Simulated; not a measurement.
# N_i (6-fold void) (−1) in a 54-atom cell of AlN (F-43m), part 2 of 2

How does the lattice of AlN (F-43m) respond to N_i (6-fold void) at charge −1, and which states lie at the filling edge? The model is a cell of 54 host atoms with 1 N put in.

Plane-wave PAW DFT, r2SCAN; relaxation and single points of a defect supercell at fixed charge in a uniform background.

So far: The starting structure; Relaxing the atoms, r2SCAN.

### 3. Single point

Level of this step: plane-wave PAW DFT, r2SCAN; single point of a charged defect supercell on the structure relaxed with r2SCAN; PAW set soft_1.

The relaxed structure is kept and the sampling changed to a 2×2×2 shifted mesh. This run also reports how far each state near the gap is spread, and the spin density at the nuclei.

The sampling is now a 2×2×2 shifted mesh.

Input file qm1_M2.point/input.yaml:

```yaml
crystal:
  checkpoint: "../qm1_M2.relax.run"
  host: checkpoint
total_charge: -1
basis:
  ecutwfc: 500
  xc_grid: 2
hamiltonian:
  xc: r2scan
  pseudopotentials: { kind: paw, paw: { folder: soft_1 } }
kpoints:
  mp_grid: { grid: [2, 2, 2], shift: [0.5, 0.5, 0.5] }
magnetization:
  spin_polarized: true
  initial_magnetization: 2
  spin_locking: { lock_magnetization: hard }
scf:
  occupations: { method: fermi_dirac, width: 0.01 }
  max_iter: 100
output:
  forces: true
  eigenvalues: true
  charged_corrections:
    epsilon: 4.64
    static_epsilon: 8.51
    defect_position: [0.875, 0.208333, 0.208333]
  eigenstates: { localisation: true }
  populations: true
  efg: {}
  band_densities: [{ bands: [v1, v1] }, { bands: [c1, c1] }]
  write_density: true
  write_potential: true
  volumetric_format: npy
checkpoint:
  read: "../qm1_M2.relax.run"
  write: "../qm1_M2.point.run"
  compress: false
  write_wavefunctions: false
  write_every: 100000
```

Started as:

```bash
dft run input.yaml --threads 4 --pin off --max-ram 7536MiB --backend cpu --events-out ev --progress --plain --runs-dir out
```

Numbers of over 12 decimals in the logs are rounded to 6 here.

The log of the run:

```text
[...]
crystal.checkpoint: the structure is that of <dir>, a `relax` run, at its step 16: its result, under r2scan at a charge of -1 e; 55 atoms read, 0 with a starting moment; crystal.structure_sha256 for this input is
[...]
Crystal: 55 atoms, lattice volume = 563.102 Å³
Basis set: ecut = 500 eV, 14331 PW (Γ), exchange–correlation on 144×144×144 points (8 copies of the dense FFT grid, shifted against one another)
Bands: 167, of which v1, the nominal top of the filled ones, is band 111 counted from 1 (110 counted from 0)
Symmetry: 1 space group operations
[...]
k-points: 4 of 8 (time reversal used)
[...]
Stability of the state it starts from, as read at its close in the collinear treatment: not read, because the mixer in use, unlike msr1, does not test its closes by its own steps (another_mixer); its run was given moments
Starting moments: Σ|m| = 2 μB on 55 of 55 sites; this step starts from the density that it was given
[...]
SCF iter   9: F=-25436.576621 eV  HF=-25436.576621 eV  |F-HF|=8.84e-10  |Δ(HF+E_count)|=   6.52e-8  Δρ=1.94e-6 (↑1.94e-6 ↓1.94e-6)  dr2=5.35e-8  dr2_τ=8.07e-10  dr2_m=1.26e-9  M=2.000 μB ∫|m|=2.200 μB  ethr=4.50e-11  ⟨swp⟩=20.1  Hψ=10224  notcnv=0
SCF 1 converged in 9 iterations: F = -25436.576621 eV  dr2 = 5.35e-8
[...]
this state was not tested for a lower state beside it, because the mixer in use, unlike msr1, does not test its closes by its own steps (another_mixer; see scf.mixing.algorithm and scf.lower_state_search)
SCF converged after 9 iterations
Magnetization: 2.0000 μB (112.0000 up, 110.0000 down)
Absolute magnetization: 2.2036 μB (∫|ρ↑−ρ↓|, with the PAW one-centre terms)
[...]
Per-site moments (μB) at R_I (Å): [(0.000161531, 0.747571), (-0.00157304, 0.745563), (0.0033599, 0.766293), [... 52 left out ...]
Free energy (F): -25436.576621 eV
[...]
Internal energy: -25436.576621 eV  (E = F + TS)
E sigma→0 (E₀):  -25436.576621 eV
Fermi energy:    8.993780 (↑ 9.674784, ↓ 8.993780) eV
[...]
--- Forces (eV/Å), atoms counted from 1 ---
  atom   1  Al     0.05342711     0.02115330     0.02074990
  atom   2  N     -0.03648975    -0.07045354    -0.07063327
  atom   3  Al     0.01624493     0.01848619     0.05535317
  [... 3 atoms left out ...]
  atom   7  Al     0.01309747     0.05608158     0.01761839
  [... 1 atom left out ...]
  atom   9  Al     0.04284660     0.05057975     0.04731289
  [... 29 atoms left out ...]
  atom  39  Al     0.02766474     0.03054102     0.06363940
  atom  40  N     -0.06058982    -0.05146352    -0.08026190
  [... 2 atoms left out ...]
  atom  43  Al     0.02726214     0.06321172     0.03008101
  atom  44  N     -0.06034191    -0.08339948    -0.05195890
  atom  45  Al    -0.01291246     0.06907833     0.06620159
  [... 9 atoms left out ...]
  atom  55  N     -0.00339264    -0.10146111    -0.09546106
  max |Σ_I F_I| component: 2.59e-2 eV/Å
--- PAW observables at the nuclei: V_zz in 10²¹ V/m², potentials from the cell's mean, atoms counted from 1 ---
  [... 2 lines on atoms farther from the defect left out ...]
  atom   2  N  V_zz =    -2.500764   η = 0.2598   by run symmetry: allowed
            electrostatic potential = -517.452950 V   contact ρ = 1411.343114 e/Å³   contact ρ_s (e/Å³): all electrons -0.060675, valence -0.060460
  atom   3  Al V_zz =    -2.910644   η = 0.5598   by run symmetry: allowed
[...]
atom   7  Al V_zz =    -2.894094   η = 0.5591   by run symmetry: allowed
[...]
atom   9  Al V_zz =    -3.236957   η = 0.5279   by run symmetry: allowed
[...]
atom  39  Al V_zz =    +0.453743   η = 0.9921   by run symmetry: allowed
[...]
atom  40  N  V_zz =    -0.668917   η = 0.8539   by run symmetry: allowed
[...]
atom  43  Al V_zz =    +0.454202   η = 0.9946   by run symmetry: allowed
[...]
atom  44  N  V_zz =    -0.661801   η = 0.8380   by run symmetry: allowed
[...]
atom  45  Al V_zz =    -2.543194   η = 0.5304   by run symmetry: allowed
[...]
atom  55  N  V_zz =    -9.775053   η = 0.0047   by run symmetry: allowed
[...]
--- Charged-cell corrections in eV (Makov–Payne, q = -1.000 e, ε = 4.640 of the electrons, 8.510 with the ions) ---
[...]
E_corr1          = +0.542727  (monopole, q²α_M/2εL)
  F Makov-Payne    = n/a  (the rows are of the electrons' constant alone; dft place-levels tells what screens the charge)
[...]
--- Band table (eV; the first three rows and the last of 8) ---
[...]
[... further k-points left out ...]
--- Löwdin populations: 55 sites ---
  site symbol       q [e]    m [muB]
     0     Al      1.9016    -0.0003
     1      N      6.0642    -0.0010
     2     Al      1.8853    -0.0212
  [... 3 atoms left out ...]
     6     Al      1.8853    -0.0211
  [... 1 atom left out ...]
     8     Al      1.8851    -0.0227
  [... 29 atoms left out ...]
    38     Al      1.9002     0.0041
    39      N      5.9931     0.1873
  [... 2 atoms left out ...]
    42     Al      1.9002     0.0041
    43      N      5.9935     0.1864
    44     Al      1.8857    -0.0196
  [... 9 atoms left out ...]
    54      N      5.7173     1.1451
  spilling = 0.008241 (of n_electrons = 222.000000)
--- Band densities, each state counted as filled ---
  window                                       electrons  max residual (eV)  cut levels
  bands: [v1, v1]                    1.000000 + 1.000000             3.2e-4           0
  bands: [c1, c1]                    1.000000 + 1.000000             3.1e-4           0
```

Elapsed: 2.2 min, on 4 threads of Intel Xeon Platinum 8259CL at 2.50GHz (Skylake/Cascade Lake), shared host; peak memory 3 GiB.

In the SCF lines HF is the Harris–Foulkes energy and dr2 the Hartree energy of the density residual, in eV; the loop may stop once dr2 is under the threshold and the program's other checks hold. Hψ counts applications of the Hamiltonian.

Under r2SCAN at a 2×2×2 shifted mesh the largest force component on this structure is 0.10 eV/Å, so it isn't at rest in these settings.

From eigenstates.tsv, first k-point; energies on the run's zero. The participation number counts the atoms that a state is spread over, of 55; bands count from 0.

```csv
spin,band,energy (eV),occupation,participation,largest share on,share
down,104,6.572,1.00,18.5,N40,0.13
down,105,6.638,1.00,20.0,N46,0.13
down,106,6.640,1.00,19.2,N4,0.12
down,107,6.839,1.00,20.3,N28,0.12
down,108,6.846,1.00,18.8,N2,0.14
down,109,8.143,1.00,4.8,N55,0.37
down,110,9.712,0.00,4.6,N55,0.43
down,111,9.780,0.00,4.8,N55,0.42
down,112,11.943,0.00,46.3,Al37,0.03
down,113,12.020,0.00,50.0,Al27,0.03
down,114,12.045,0.00,49.6,Al1,0.03
up,106,6.568,1.00,21.8,N46,0.14
up,107,6.781,1.00,20.6,N28,0.13
up,108,6.782,1.00,14.9,N2,0.17
up,109,7.733,1.00,6.2,N55,0.34
up,110,7.958,1.00,7.3,N55,0.32
up,111,8.006,1.00,6.3,N55,0.33
up,112,11.929,0.00,46.4,Al37,0.03
up,113,11.966,0.00,50.1,Al37,0.03
up,114,12.022,0.00,49.9,Al37,0.03
up,115,12.232,0.00,52.3,N36,0.03
up,116,12.738,0.00,50.0,Al11,0.03
```

Under r2SCAN at the first k-point of a 2×2×2 shifted mesh, the highest filled state is spin down, spread over 5 of 55 atoms, and the lowest empty one, 1.57 eV above it, is spin down, spread over 5 of 55 atoms.

Valence electrons by atom (Löwdin), nearest atoms first, with the excess over far atoms of the same element, which can also hold differences between inequivalent host sites (the log counts sites from 0):

```csv
atom,distance from the centre (Å),electrons,excess
N55,0.95,5.717,-0.340
Al3,1.75,1.885,-0.011
Al7,1.76,1.885,-0.011
Al45,1.82,1.886,-0.011
N40,1.89,5.993,-0.065
N44,1.90,5.993,-0.064
N2,2.05,6.064,0.006
Al9,2.79,1.885,-0.011
```

The largest moments in the atoms' spheres: N55 0.87, N4 0.16, N8 0.16, N40 0.15, N44 0.14, N18 0.01 μB.

Contact couplings A = (2/3) μ0 ge μB gN μN ρs / (2S h), for each element's most abundant magnetic isotope:

```csv
atom,isotope,distance from the centre (Å),contact spin density (e/Å³),A (MHz)
N4,14N,2.91,0.847,20.3
N8,14N,2.92,0.844,20.2
Al9,27Al,2.79,-0.229,-19.7
Al3,27Al,1.75,-0.222,-19.2
Al7,27Al,1.76,-0.222,-19.2
N55,14N,0.95,0.772,18.5
Al45,27Al,1.82,-0.214,-18.5
N40,14N,1.89,0.760,18.2
N44,14N,1.90,0.758,18.1
Al13,27Al,4.18,0.0361,3.1
```

Spin density in the ac plane at fractional y = 0.208, through the centre, with atoms of N within 0.45 Å of it.

Ten even steps from '0' (-0.08 × 1e-1 e/Å³) to '9' (7.73 × 1e-1 e/Å³), each cell a mean:
```
00000000000000000000000000
00000000000000000000000000
00000000000000000000000000
00000000000000000000000000
00000000000000000000000000
00000000000000000000000000
00000000000000000000000000
00000000000000000000000000
00000000000000000000000000
00000000000000000000000000
00000000000000000000000000
00000000000000000000000000
00000000000000000000000000
00000000000000000000000000
00000000000000000000000000
00000000000000000000002320
00000000000000000000014994
20000000000000000000002898
20000000000000000000000212
00000000000000000000000000
00000000000000000000000000
00000000000000000000000000
00000000000000000000000000
00000000000000000000000000
```
Columns run along a (9.3 Å), rows up along c (9.3 Å). Atoms in or near the plane, at fractional coordinates: N at (0.92, 0.25).

Electrostatic potential energy in the ac plane at fractional y = 0.208, through the centre, with atoms of N within 0.45 Å of it. With pseudopotentials it is smooth inside the atoms' cores, unlike the true potential.

Ten even steps from '0' (-1 eV) to '9' (12 eV), each cell a mean:
```
63357788765567777754577877
87778888887778777777788888
89999888889999877889999888
88999987789999987789999887
67899987667999986568999976
34689986434799985335899875
10368986301478986212689875
31257887521368887533578886
65567777764567887765678887
88778877787788877888888878
89999887789999888889999888
89999987789999987789999877
67999987667999987667999876
35799986435799986435799875
22589987401579987412688875
43478887521368888632564245
66678887765567888765661001
37888887787788878888883000
28999987789999887889998300
58999987788999987789999853
57899987667999986668999876
12589986424799975335899863
00168986301478885202689863
10047887520367887411478875
```
Columns run along a (9.3 Å; values clipped at the 3rd and 97th percentile), rows up along c (9.3 Å). Atoms in or near the plane, at fractional coordinates: N at (0.92, 0.25).

Valence density in the ac plane at fractional y = 0.208, through the centre, with atoms of N within 0.45 Å of it. It is the smooth field of the valence electrons, not physical close to the nuclei.

Values in e/Å³, 13 rows by 16 columns, each cell a mean:
```
0.2 0.3 0.2 0.1 0.1 0.1 0.3 0.2 0.1 0.1 0.1 0.2 0.3 0.1 0.1 0.1
0.1 0.1 0.1 0.1 0.1 0.1 0.1 0.1 0.1 0.1 0.1 0.1 0.1 0.1 0.1 0.1
0.3 0.1 0.1 0.1 0.2 0.3 0.2 0.1 0.1 0.1 0.3 0.2 0.1 0.1 0.1 0.2
0.6 0.4 0.1 0.1 0.2 0.5 0.5 0.2 0.1 0.1 0.4 0.6 0.3 0.1 0.1 0.3
0.3 0.4 0.2 0.1 0.1 0.2 0.4 0.3 0.1 0.1 0.2 0.3 0.3 0.1 0.1 0.1
0.1 0.1 0.1 0.1 0.1 0.1 0.1 0.1 0.1 0.1 0.1 0.1 0.1 0.1 0.1 0.1
0.2 0.1 0.1 0.1 0.1 0.2 0.1 0.1 0.1 0.1 0.2 0.1 0.1 0.1 0.1 0.2
0.4 0.3 0.1 0.1 0.2 0.5 0.4 0.2 0.1 0.1 0.4 0.4 0.2 0.2 0.2 0.3
0.4 0.4 0.2 0.1 0.1 0.3 0.5 0.3 0.1 0.1 0.2 0.4 0.4 0.6 1.2 0.8
0.7 0.2 0.1 0.1 0.1 0.1 0.2 0.2 0.1 0.1 0.1 0.1 0.2 0.5 2.1 2.7
0.7 0.2 0.1 0.1 0.1 0.1 0.1 0.1 0.1 0.1 0.1 0.1 0.1 0.1 0.5 1.3
0.3 0.2 0.1 0.1 0.2 0.4 0.3 0.1 0.1 0.1 0.3 0.4 0.2 0.1 0.1 0.2
0.4 0.4 0.2 0.1 0.2 0.4 0.6 0.3 0.1 0.1 0.3 0.6 0.4 0.1 0.1 0.2
```
Columns run along a (9.3 Å), rows up along c (9.3 Å). Atoms in or near the plane, at fractional coordinates: N at (0.92, 0.25).

From the caveats of place-levels on the r2SCAN run of this state at a 2×2×2 shifted mesh, each cut to its opening words:

- charge −1 (2 μB): its displacements don't fall off away from the defect: farther atoms stand 0.022 Å off the host's places
- charge −1 (2 μB): flagged: stability check not made

### 4. Summary of results

```json
{
  "charge": "−1",
  "total moment": "2.00 μB, locked in the input",
  "energy over the lowest state of this charge, uncorrected": "0.88 eV",
  "energy gained in the first finished relaxation of this state as set up": "5.95 eV, from the start as set up",
  "largest displacement from the places given at the start": "0.95 Å",
  "neighbours of N55": "Al 1.84, Al 1.86, Al 1.86, Al 1.87, N 2.26, N 2.26, N 2.29, N 2.29 Å",
  "correction by place-levels, image charge and alignment (r2SCAN)": "0.16 eV",
  "highest filled state at the first k-point": "spin down, spread over 5 of 55 atoms",
  "lowest empty state at the first k-point": "1.57 eV above it, spin down, spread over 5 of 55 atoms",
  "largest moment in an atom's sphere": "0.87 μB on N55",
  "largest contact hyperfine coupling": "20 MHz (14N, N4)"
}
```

At charge −1 the cell relaxes by 5.95 eV from its start (a figure that depends in part on that start) in its first finished relaxation; after the last one (r2SCAN) atoms stand up to 0.95 Å from the places given at the start; at the first k-point the highest filled state is spread over 5 of 55 atoms and the lowest empty one lies 1.57 eV above it. place-levels (r2SCAN) holds charge −1 at 0 μB (lowest) and 2 μB (0.88 eV over the lowest), and puts (0/−1) at 3.42 eV and (−1/−2) at 4.05 eV above the valence top, with a gap of 3.92 eV. Another run of this charge, with another spin or start, lies 0.88 eV lower under r2SCAN at a 2×2×2 shifted mesh, so this is not the ground state. The energy fell by 5.949 eV from the randomly displaced start; against the sites as typed, N55 ends farthest off, by 0.95 Å, once the mean shift is taken out. N55 ends 0.95 Å from where it was put, so the defect's name tells the start alone. Limits: r2SCAN makes the gap too small and tends to spread out bound carriers; force components of up to 0.10 eV/Å remain in a run at the final settings.

[Logs are printed without paths, hosts, clocks, repeated set-up lines and the standing remarks that a program may print on its own settings, such as how far it seeks lower states.]

[Hosts, paths, dates, database ids (printed as entryN), source tags and the programs' standing remarks are cut or masked in the printed files.]

[A defect's name tells the site on which it was built; relaxed atoms can leave that site.]

[For some hosts the program warned that the k-mesh of the response run may be too coarse for force constants and the static dielectric constant; such warnings are not shown here.]
